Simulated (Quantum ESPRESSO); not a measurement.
# Strain and the band edges of HfO2

Aim: how do the band edges of HfO2 move and split under small strains?

Main program and level: Quantum ESPRESSO 7.5; DFT LDA, scalar-relativistic, plane waves, PseudoDojo norm-conserving pseudopotentials.

**1. The starting structure**

The structure is cubic, space group Fm-3m (No. 225). Conventional cell: a = 5.115 Å, b = 5.115 Å, c = 5.115 Å, α = 90.00°, β = 90.00°, γ = 90.00°. Nearest to Hf lie 8 O at 2.21 Å. O has 4 Hf at 2.21 Å nearest. Farther neighbours and most contacts between anions are not listed.

Coordinates:

```cif
data_structure
_symmetry_space_group_name_H-M 'Fm-3m'
_symmetry_Int_Tables_number 225
_cell_length_a 5.1150
_cell_length_b 5.1150
_cell_length_c 5.1150
_cell_angle_alpha 90.000
_cell_angle_beta 90.000
_cell_angle_gamma 90.000
_cell_volume 133.82
loop_
_atom_site_label
_atom_site_type_symbol
_atom_site_symmetry_multiplicity
_atom_site_Wyckoff_symbol
_atom_site_fract_x
_atom_site_fract_y
_atom_site_fract_z
_atom_site_occupancy
Hf1 Hf 4 a 0.00000 0.00000 0.00000 1
O1 O 8 c 0.25000 0.75000 0.75000 1
```

**2. Ground state**

The self-consistent density of the unstrained cell, on which its band runs build.

Contents of scf.in:

```
 &control
    calculation='scf',
    prefix='x',
    outdir='./tmp',
    pseudo_dir='./pseudo',
    tprnfor=.true.,
    tstress=.true.,
 /
 &system
    ibrav=0,
    nat=3,
    ntyp=2,
    ecutwfc=84.0,
    occupations='fixed',
    nbnd=14,
 /
 &electrons
    conv_thr=1.0d-12,
    mixing_beta=0.7,
    electron_maxstep=100,
 /
ATOMIC_SPECIES
 Hf    178.4900  Hf.upf
 O      15.9990  O.upf
CELL_PARAMETERS angstrom
     0.000000000    2.557500000    2.557500000
     2.557500000    0.000000000    2.557500000
     2.557500000    2.557500000    0.000000000
ATOMIC_POSITIONS crystal
 Hf     0.000000000   0.000000000   0.000000000
 O      0.250000000   0.250000000   0.250000000
 O      0.750000000   0.750000000   0.750000000
K_POINTS automatic
 8 8 8 0 0 0
```

On the command line:

```
$ OMP_NUM_THREADS=1 mpirun -n 4 pw.x -nk 4 -in scf.in > scf.out
```

Log:

```text
Program PWSCF v.7.5

     This program is part of the open-source Quantum ESPRESSO suite
     for quantum simulation of materials; please cite
         "P. Giannozzi et al., J. Phys.:Condens. Matter 21 395502 (2009);
         "P. Giannozzi et al., J. Phys.:Condens. Matter 29 465901 (2017);
         "P. Giannozzi et al., J. Chem. Phys. 152 154105 (2020);
     in publications or presentations arising from this work. More details at

     Message from routine setup:
[...]
Total force =     0.000000     Total SCF correction =     0.000000

     Computing stress (Cartesian axis) and pressure

          total   stress  (Ry/bohr**3)                   (kbar)     P=     -220.60
[...]
-0.00000000  -0.00149961   0.00000000           -0.00     -220.60        0.00
  -0.00000000   0.00000000  -0.00149961           -0.00        0.00     -220.60

     Writing all to output data dir ./tmp/x.save/ :
     XML data file, charge density, pseudopotentials, collected wavefunctions

   JOB DONE.
[key lines of the parts left out:]
!    total energy              =    -179.40501401 Ry
convergence has been achieved in  22 iterations
```

It took 11 s on 4 MPI ranks of Intel Xeon 6975P-C (Granite Rapids), shared host; peak memory 0.08 GiB.

This step gave:

```
free energy                  : -2440.9296 eV
energy per atom              : -813.6432 eV
volume per atom              : 11.15 Å³
pressure                     : -22.06 GPa
gap on the ground-state mesh : 3.561 eV
```

At this level the gap is 3.56 eV on the k-mesh of the self-consistent run, which can miss the band edges.

**3. Effective masses**

The curvature is taken from levels at small steps around each extremum, in 13 directions and at two step lengths.

Contents of bands.in:

```
 &control
  verbosity = 'high'
    calculation='bands',
    prefix='x',
    outdir='./tmp',
    pseudo_dir='./pseudo',
 /
 &system
  nbnd = 21
    ibrav=0,
    nat=3,
    ntyp=2,
    ecutwfc=84.0,
    occupations='fixed',
 /
 &electrons
  diago_full_acc = .true.
  diago_thr_init = 1.0d-9
    conv_thr=1.0d-12,
    mixing_beta=0.7,
    electron_maxstep=100,
 /
ATOMIC_SPECIES
 Hf    178.4900  Hf.upf
 O      15.9990  O.upf
CELL_PARAMETERS angstrom
     0.000000000    2.557500000    2.557500000
     2.557500000    0.000000000    2.557500000
     2.557500000    2.557500000    0.000000000
ATOMIC_POSITIONS crystal
 Hf     0.000000000   0.000000000   0.000000000
 O      0.250000000   0.250000000   0.250000000
 O      0.750000000   0.750000000   0.750000000
K_POINTS crystal
 265
   0.000000000 -0.500000000 -0.500000000 1
   0.000000000 -0.483718449 -0.483718449 1
   0.016281551 -0.500000000 -0.483718449 1
   0.016281551 -0.483718449 -0.500000000 1
   0.011512795 -0.488487205 -0.476974410 1
  -0.011512795 -0.488487205 -0.500000000 1
   0.011512795 -0.476974410 -0.488487205 1
  -0.011512795 -0.500000000 -0.488487205 1
      [... 257 more points cut here ...]
```

On the command line:

```
$ OMP_NUM_THREADS=1 mpirun -n 4 pw.x -nk 4 -in bands.in > bands.out
```

Log:

```text
[banner, memory and clock lines left out]
Program PWSCF v.7.5

     Atomic positions and unit cell read from directory:
     ./tmp/x.save/

     Message from routine setup:
     using ibrav=0 with symmetry is DISCOURAGED, use correct ibrav instead

     G-vector sticks info

     bravais-lattice index     =            0
     lattice parameter (alat)  =       6.8349  a.u.
     unit-cell volume          =     225.7738 (a.u.)^3
     number of atoms/cell      =            3
     number of atomic types    =            2
     number of electrons       =        24.00
[...]
19.4032  24.0167  24.9008  26.0232  28.2136

          k =-0.7071 0.0230-0.0000 (  2950 PWs)   bands (ev):

[...]
19.4031  24.2730  24.6802  25.9668  28.2168

          k =-0.7071 0.0000 0.0230 (  2950 PWs)   bands (ev):

[...]
19.4031  24.2730  24.6802  25.9668  28.2168

     [... levels at further points cut ...]
          k = 0.0266-0.2069 0.1550 (  2916 PWs)   bands (ev):

   -49.6539 -18.2782 -18.1766 -18.1517  -6.2106  -4.1239   6.5541   6.7366
     7.4271   9.3698  10.0900  10.9166  15.6029  15.9493  18.2730  20.3639
    20.6746  21.1600  24.2851  26.2338  26.6826

     XML data file, pseudopotentials, collected wavefunctions
```

Wall time 26 s (4 MPI ranks); peak memory 0.08 GiB.

Numbers from this step:

```yaml
gap: 3.560 eV
least_direct_gap_at_the_extrema: 3.560 eV
```

Principal masses from central differences at 0.008 and 0.03 1/Å; none where several bands meet, where no mass tensor could be fitted or where the gap at the point is too small for a parabola; 0.04 and 0.08 1/Å away from Γ, extrapolated to zero step, since the plane-wave count jumps with k. Band extrema:

```
      band     point       k1      k2       k3  valleys in the zone  degeneracy  E - E_VBM (eV)  direct gap there (eV)  m1 (m_e)  m2 (m_e)  m3 (m_e)  DOS mass of one valley (m_e)  conductivity mass (m_e)  non-parabolicity (1/eV)
conduction         X        0     0.5      0.5                    3           1            3.56                   3.56     0.713     0.713      1.18                         0.844                    0.822                        -
conduction         Γ        0       0        0                    1           2            3.69                  4.292         -         -         -                             -                        -                        -
conduction  Γ-K 0.68        0  0.2565  -0.2565                   12           1           4.125                  4.857      1.02      1.83      2.79                          1.73                     1.59                        -
   valence         X        0     0.5      0.5                    3           1               0                   3.56     0.286      3.13      3.13                          1.41                    0.725                        -
   valence  Γ-K 0.34  9.00e-4  0.1284  -0.1275                   12           1         -0.5686                  4.641     0.312      6.15      6.62                          2.33                    0.853                        -
```

The refined gap is 3.560 eV, within a few meV of the value on the ground-state mesh. Spin–orbit coupling is left out, and with these heavy atoms it can move the edges and change the masses.

**4. Ground state of the strained cell: uniform, +1 %**

Uniform scaling of the cell gives the volume potentials and the stiffness against it.

The cell differs from the one that the last finished run ended in (a 3.617 → 3.653 Å, b 3.617 → 3.653 Å, c 3.617 → 3.653 Å).

Changes to scf.in since step 2:

```diff
@@ -17,3 +17,3 @@
  &electrons
-    conv_thr=1.0d-12,
+    conv_thr=1.0d-10,
     mixing_beta=0.7,
@@ -25,5 +25,5 @@
 CELL_PARAMETERS angstrom
-     0.000000000    2.557500000    2.557500000
-     2.557500000    0.000000000    2.557500000
-     2.557500000    2.557500000    0.000000000
+     0.000000000    2.583075000    2.583075000
+     2.583075000    0.000000000    2.583075000
+     2.583075000    2.583075000    0.000000000
 ATOMIC_POSITIONS crystal
@@ -33,2 +33,2 @@
 K_POINTS automatic
- 8 8 8 0 0 0
+ 6 6 6 0 0 0
```

On the command line:

```
$ OMP_NUM_THREADS=1 mpirun -n 4 pw.x -nk 4 -in scf.in > scf.out
```

Log:

```text
[banner, memory and clock lines left out]
Program PWSCF v.7.5

     Message from routine setup:
     using ibrav=0 with symmetry is DISCOURAGED, use correct ibrav instead

     G-vector sticks info

     bravais-lattice index     =            0
     lattice parameter (alat)  =       6.9032  a.u.
     unit-cell volume          =     232.6150 (a.u.)^3
     number of atoms/cell      =            3
     number of atomic types    =            2
     number of electrons       =        24.00
[...]
atom    3 type  2   force =    -0.00000000    0.00000000    0.00000000

     Total force =     0.000000     Total SCF correction =     0.000000

     Computing stress (Cartesian axis) and pressure

          total   stress  (Ry/bohr**3)                   (kbar)     P=     -274.57
[...]
0.00000000  -0.00186649   0.00000000            0.00     -274.57        0.00
   0.00000000   0.00000000  -0.00186649            0.00        0.00     -274.57

     XML data file, charge density, pseudopotentials, collected wavefunctions
[key lines of the parts left out:]
!    total energy              =    -179.39348297 Ry
convergence has been achieved in  25 iterations
```

It took 10 s on 4 MPI ranks; peak memory 0.39 GiB.

A gap read on the k-mesh alone can miss the band edges.

**5. Strained cell: uniform, +1 %**

The levels at the band extrema in this cell.

Contents of bands.in:

```
 &control
  verbosity = 'high'
    calculation='bands',
    prefix='x',
    outdir='./tmp',
    pseudo_dir='./pseudo',
 /
 &system
  nbnd = 19
    ibrav=0,
    nat=3,
    ntyp=2,
    ecutwfc=84.0,
    occupations='fixed',
 /
 &electrons
  diago_full_acc = .true.
  diago_thr_init = 1.0d-9
    conv_thr=1.0d-10,
    mixing_beta=0.7,
    electron_maxstep=100,
 /
ATOMIC_SPECIES
 Hf    178.4900  Hf.upf
 O      15.9990  O.upf
CELL_PARAMETERS angstrom
     0.000000000    2.583075000    2.583075000
     2.583075000    0.000000000    2.583075000
     2.583075000    2.583075000    0.000000000
ATOMIC_POSITIONS crystal
 Hf     0.000000000   0.000000000   0.000000000
 O      0.250000000   0.250000000   0.250000000
 O      0.750000000   0.750000000   0.750000000
K_POINTS crystal
 13
   0.000000000  0.500000000  0.500000000 1
   0.500000000  0.000000000  0.500000000 1
   0.500000000  0.500000000  0.000000000 1
   0.000000000  0.000000000  0.000000000 1
   0.000000000 -0.256500039  0.256500039 1
  -0.256500039  0.000000000  0.256500039 1
  -0.256500039  0.256500039  0.000000000 1
  -0.256500039  0.486999923 -0.256500039 1
  -0.256500039 -0.256500039  0.486999923 1
   0.486999923 -0.256500039 -0.256500039 1
   0.000000000  0.500000000  0.500000000 1
   0.500000000  0.000000000  0.500000000 1
   0.500000000  0.500000000  0.000000000 1
```

On the command line:

```
$ OMP_NUM_THREADS=1 mpirun -n 4 pw.x -nk 4 -in bands.in > bands.out
```

Log:

```text
[banner, memory and clock lines left out]
Program PWSCF v.7.5

     Atomic positions and unit cell read from directory:
     ./tmp/x.save/

     Message from routine setup:
     using ibrav=0 with symmetry is DISCOURAGED, use correct ibrav instead

     G-vector sticks info

     bravais-lattice index     =            0
     lattice parameter (alat)  =       6.9032  a.u.
     unit-cell volume          =     232.6150 (a.u.)^3
     number of atoms/cell      =            3
     number of atomic types    =            2
     number of electrons       =        24.00
[...]
18.6681  23.4187  23.8071

          k = 0.0000 0.0000 0.7071 (  3026 PWs)   bands (ev):

[...]
18.6681  23.4187  23.8071

          k = 0.0000 0.0000 0.0000 (  2975 PWs)   bands (ev):

[...]
20.7411  20.7411  24.5031

     [... levels at further points cut ...]
          k = 0.0000 0.0000 0.7071 (  3026 PWs)   bands (ev):

   -50.2771 -19.1051 -18.8489 -18.8489  -5.3621  -5.0898   4.8255   7.6841
     7.6841   9.5682   9.5682  11.0367  14.5187  16.1430  17.1755  18.6681
    18.6681  23.4187  23.8071

     XML data file, pseudopotentials, collected wavefunctions
```

It took 2.5 s on 4 MPI ranks; peak memory 0.39 GiB.

From the highest filled level of the list; bands 1 to 12 are filled. Levels at the listed points:

```
     k1       k2       k3  band 10 (eV)  band 11 (eV)  band 12 (eV)  band 13 (eV)  band 14 (eV)  band 15 (eV)
      0      0.5      0.5        -1.468        -1.468             0         3.482         5.106         6.139
    0.5        0      0.5        -1.468        -1.468             0         3.482         5.106         6.139
    0.5      0.5        0        -1.468        -1.468             0         3.482         5.106         6.139
      0        0        0       -0.5885       -0.5885       -0.5885         3.616         3.616          5.25
      0  -0.2565   0.2565        -2.721        -1.906       -0.7231         4.034         4.887         6.838
-0.2565        0   0.2565        -2.721        -1.906       -0.7231         4.034         4.887         6.838
-0.2565   0.2565        0        -2.721        -1.906       -0.7231         4.034         4.887         6.838
-0.2565    0.487  -0.2565        -2.721        -1.906       -0.7231         4.034         4.887         6.838
-0.2565  -0.2565    0.487        -2.721        -1.906       -0.7231         4.034         4.887         6.838
  0.487  -0.2565  -0.2565        -2.721        -1.906       -0.7231         4.034         4.887         6.838
      0      0.5      0.5        -1.468        -1.468             0         3.482         5.106         6.139
    0.5        0      0.5        -1.468        -1.468             0         3.482         5.106         6.139
    0.5      0.5        0        -1.468        -1.468             0         3.482         5.106         6.139
```

**6. Ground state of the strained cell: uniform, -1 %**

The opposite sign, so that central differences cancel the even orders.

The cell differs from the one that the last finished run ended in (a 3.653 → 3.581 Å, b 3.653 → 3.581 Å, c 3.653 → 3.581 Å).

Changes to scf.in since step 4:

```diff
@@ -25,5 +25,5 @@
 CELL_PARAMETERS angstrom
-     0.000000000    2.583075000    2.583075000
-     2.583075000    0.000000000    2.583075000
-     2.583075000    2.583075000    0.000000000
+     0.000000000    2.531925000    2.531925000
+     2.531925000    0.000000000    2.531925000
+     2.531925000    2.531925000    0.000000000
 ATOMIC_POSITIONS crystal
```

On the command line:

```
$ OMP_NUM_THREADS=1 mpirun -n 4 pw.x -nk 4 -in scf.in > scf.out
```

Log:

```text
[banner, memory and clock lines left out]
Program PWSCF v.7.5

     Message from routine setup:
     using ibrav=0 with symmetry is DISCOURAGED, use correct ibrav instead

     G-vector sticks info

     bravais-lattice index     =            0
     lattice parameter (alat)  =       6.7665  a.u.
     unit-cell volume          =     219.0681 (a.u.)^3
     number of atoms/cell      =            3
     number of atomic types    =            2
     number of electrons       =        24.00
[...]
atom    3 type  2   force =     0.00000000    0.00000000   -0.00000000

     Total force =     0.000000     Total SCF correction =     0.000000

     Computing stress (Cartesian axis) and pressure

          total   stress  (Ry/bohr**3)                   (kbar)     P=     -157.64
[...]
-0.00000000  -0.00107163  -0.00000000           -0.00     -157.64       -0.00
  -0.00000000  -0.00000000  -0.00107163           -0.00       -0.00     -157.64

     XML data file, charge density, pseudopotentials, collected wavefunctions
[key lines of the parts left out:]
!    total energy              =    -179.41365304 Ry
convergence has been achieved in  24 iterations
```

The job ended after 6.7 s (4 MPI ranks; peak memory 0.39 GiB).

The run ends at a pressure of -15.76 GPa.

**7. Strained cell: uniform, -1 %**

Changes to bands.in since step 5:

```diff
@@ -26,5 +26,5 @@
 CELL_PARAMETERS angstrom
-     0.000000000    2.583075000    2.583075000
-     2.583075000    0.000000000    2.583075000
-     2.583075000    2.583075000    0.000000000
+     0.000000000    2.531925000    2.531925000
+     2.531925000    0.000000000    2.531925000
+     2.531925000    2.531925000    0.000000000
 ATOMIC_POSITIONS crystal
```

On the command line:

```
$ OMP_NUM_THREADS=1 mpirun -n 4 pw.x -nk 4 -in bands.in > bands.out
```

Log:

```text
[banner, memory and clock lines left out]
Program PWSCF v.7.5

     Atomic positions and unit cell read from directory:
     ./tmp/x.save/

     Message from routine setup:
     using ibrav=0 with symmetry is DISCOURAGED, use correct ibrav instead

     G-vector sticks info

     bravais-lattice index     =            0
     lattice parameter (alat)  =       6.7665  a.u.
     unit-cell volume          =     219.0681 (a.u.)^3
     number of atoms/cell      =            3
     number of atomic types    =            2
     number of electrons       =        24.00
[...]
20.1603  25.1210  25.5769

          k = 0.0000 0.0000 0.7071 (  2874 PWs)   bands (ev):

[...]
20.1603  25.1210  25.5769

          k = 0.0000 0.0000 0.0000 (  2741 PWs)   bands (ev):

[...]
22.4462  22.4462  25.9533

     [... levels at further points cut ...]
          k = 0.0000 0.0000 0.7071 (  2874 PWs)   bands (ev):

   -48.9892 -17.9801 -17.6378 -17.6378  -4.6227  -4.1674   5.4157   8.5159
     8.5159  10.4374  10.4374  12.0079  15.6469  17.4295  18.6858  20.1603
    20.1603  25.1210  25.5769

     XML data file, pseudopotentials, collected wavefunctions
```

It took 2.8 s on 4 MPI ranks; peak memory 0.39 GiB.

From the highest filled level of the list; bands 1 to 12 are filled. Levels at the listed points:

```
     k1       k2       k3  band 10 (eV)  band 11 (eV)  band 12 (eV)  band 13 (eV)  band 14 (eV)  band 15 (eV)
      0      0.5      0.5        -1.571        -1.571             0         3.639         5.422         6.678
    0.5        0      0.5        -1.571        -1.571             0         3.639         5.422         6.678
    0.5      0.5        0        -1.571        -1.571             0         3.639         5.422         6.678
      0        0        0       -0.6172       -0.6172       -0.6172         3.761         3.761         5.731
      0  -0.2565   0.2565        -2.885        -1.993       -0.7415         4.213         5.184         7.298
-0.2565        0   0.2565        -2.885        -1.993       -0.7415         4.213         5.184         7.298
-0.2565   0.2565        0        -2.885        -1.993       -0.7415         4.213         5.184         7.298
-0.2565    0.487  -0.2565        -2.885        -1.993       -0.7415         4.213         5.184         7.298
-0.2565  -0.2565    0.487        -2.885        -1.993       -0.7415         4.213         5.184         7.298
  0.487  -0.2565  -0.2565        -2.885        -1.993       -0.7415         4.213         5.184         7.298
      0      0.5      0.5        -1.571        -1.571             0         3.639         5.422         6.678
    0.5        0      0.5        -1.571        -1.571             0         3.639         5.422         6.678
    0.5      0.5        0        -1.571        -1.571             0         3.639         5.422         6.678
```

(Continued in part 2 of 3.)

[Launcher and loader lines and one remark on files are left out of these logs.]

[Logs are printed without paths, hosts, clocks, repeated set-up lines and the standing remarks that a program may print on its own settings, such as how far it seeks lower states.]

[Hosts, paths, dates, database ids (printed as entryN), source tags and the programs' standing remarks are cut or masked in the printed files.]
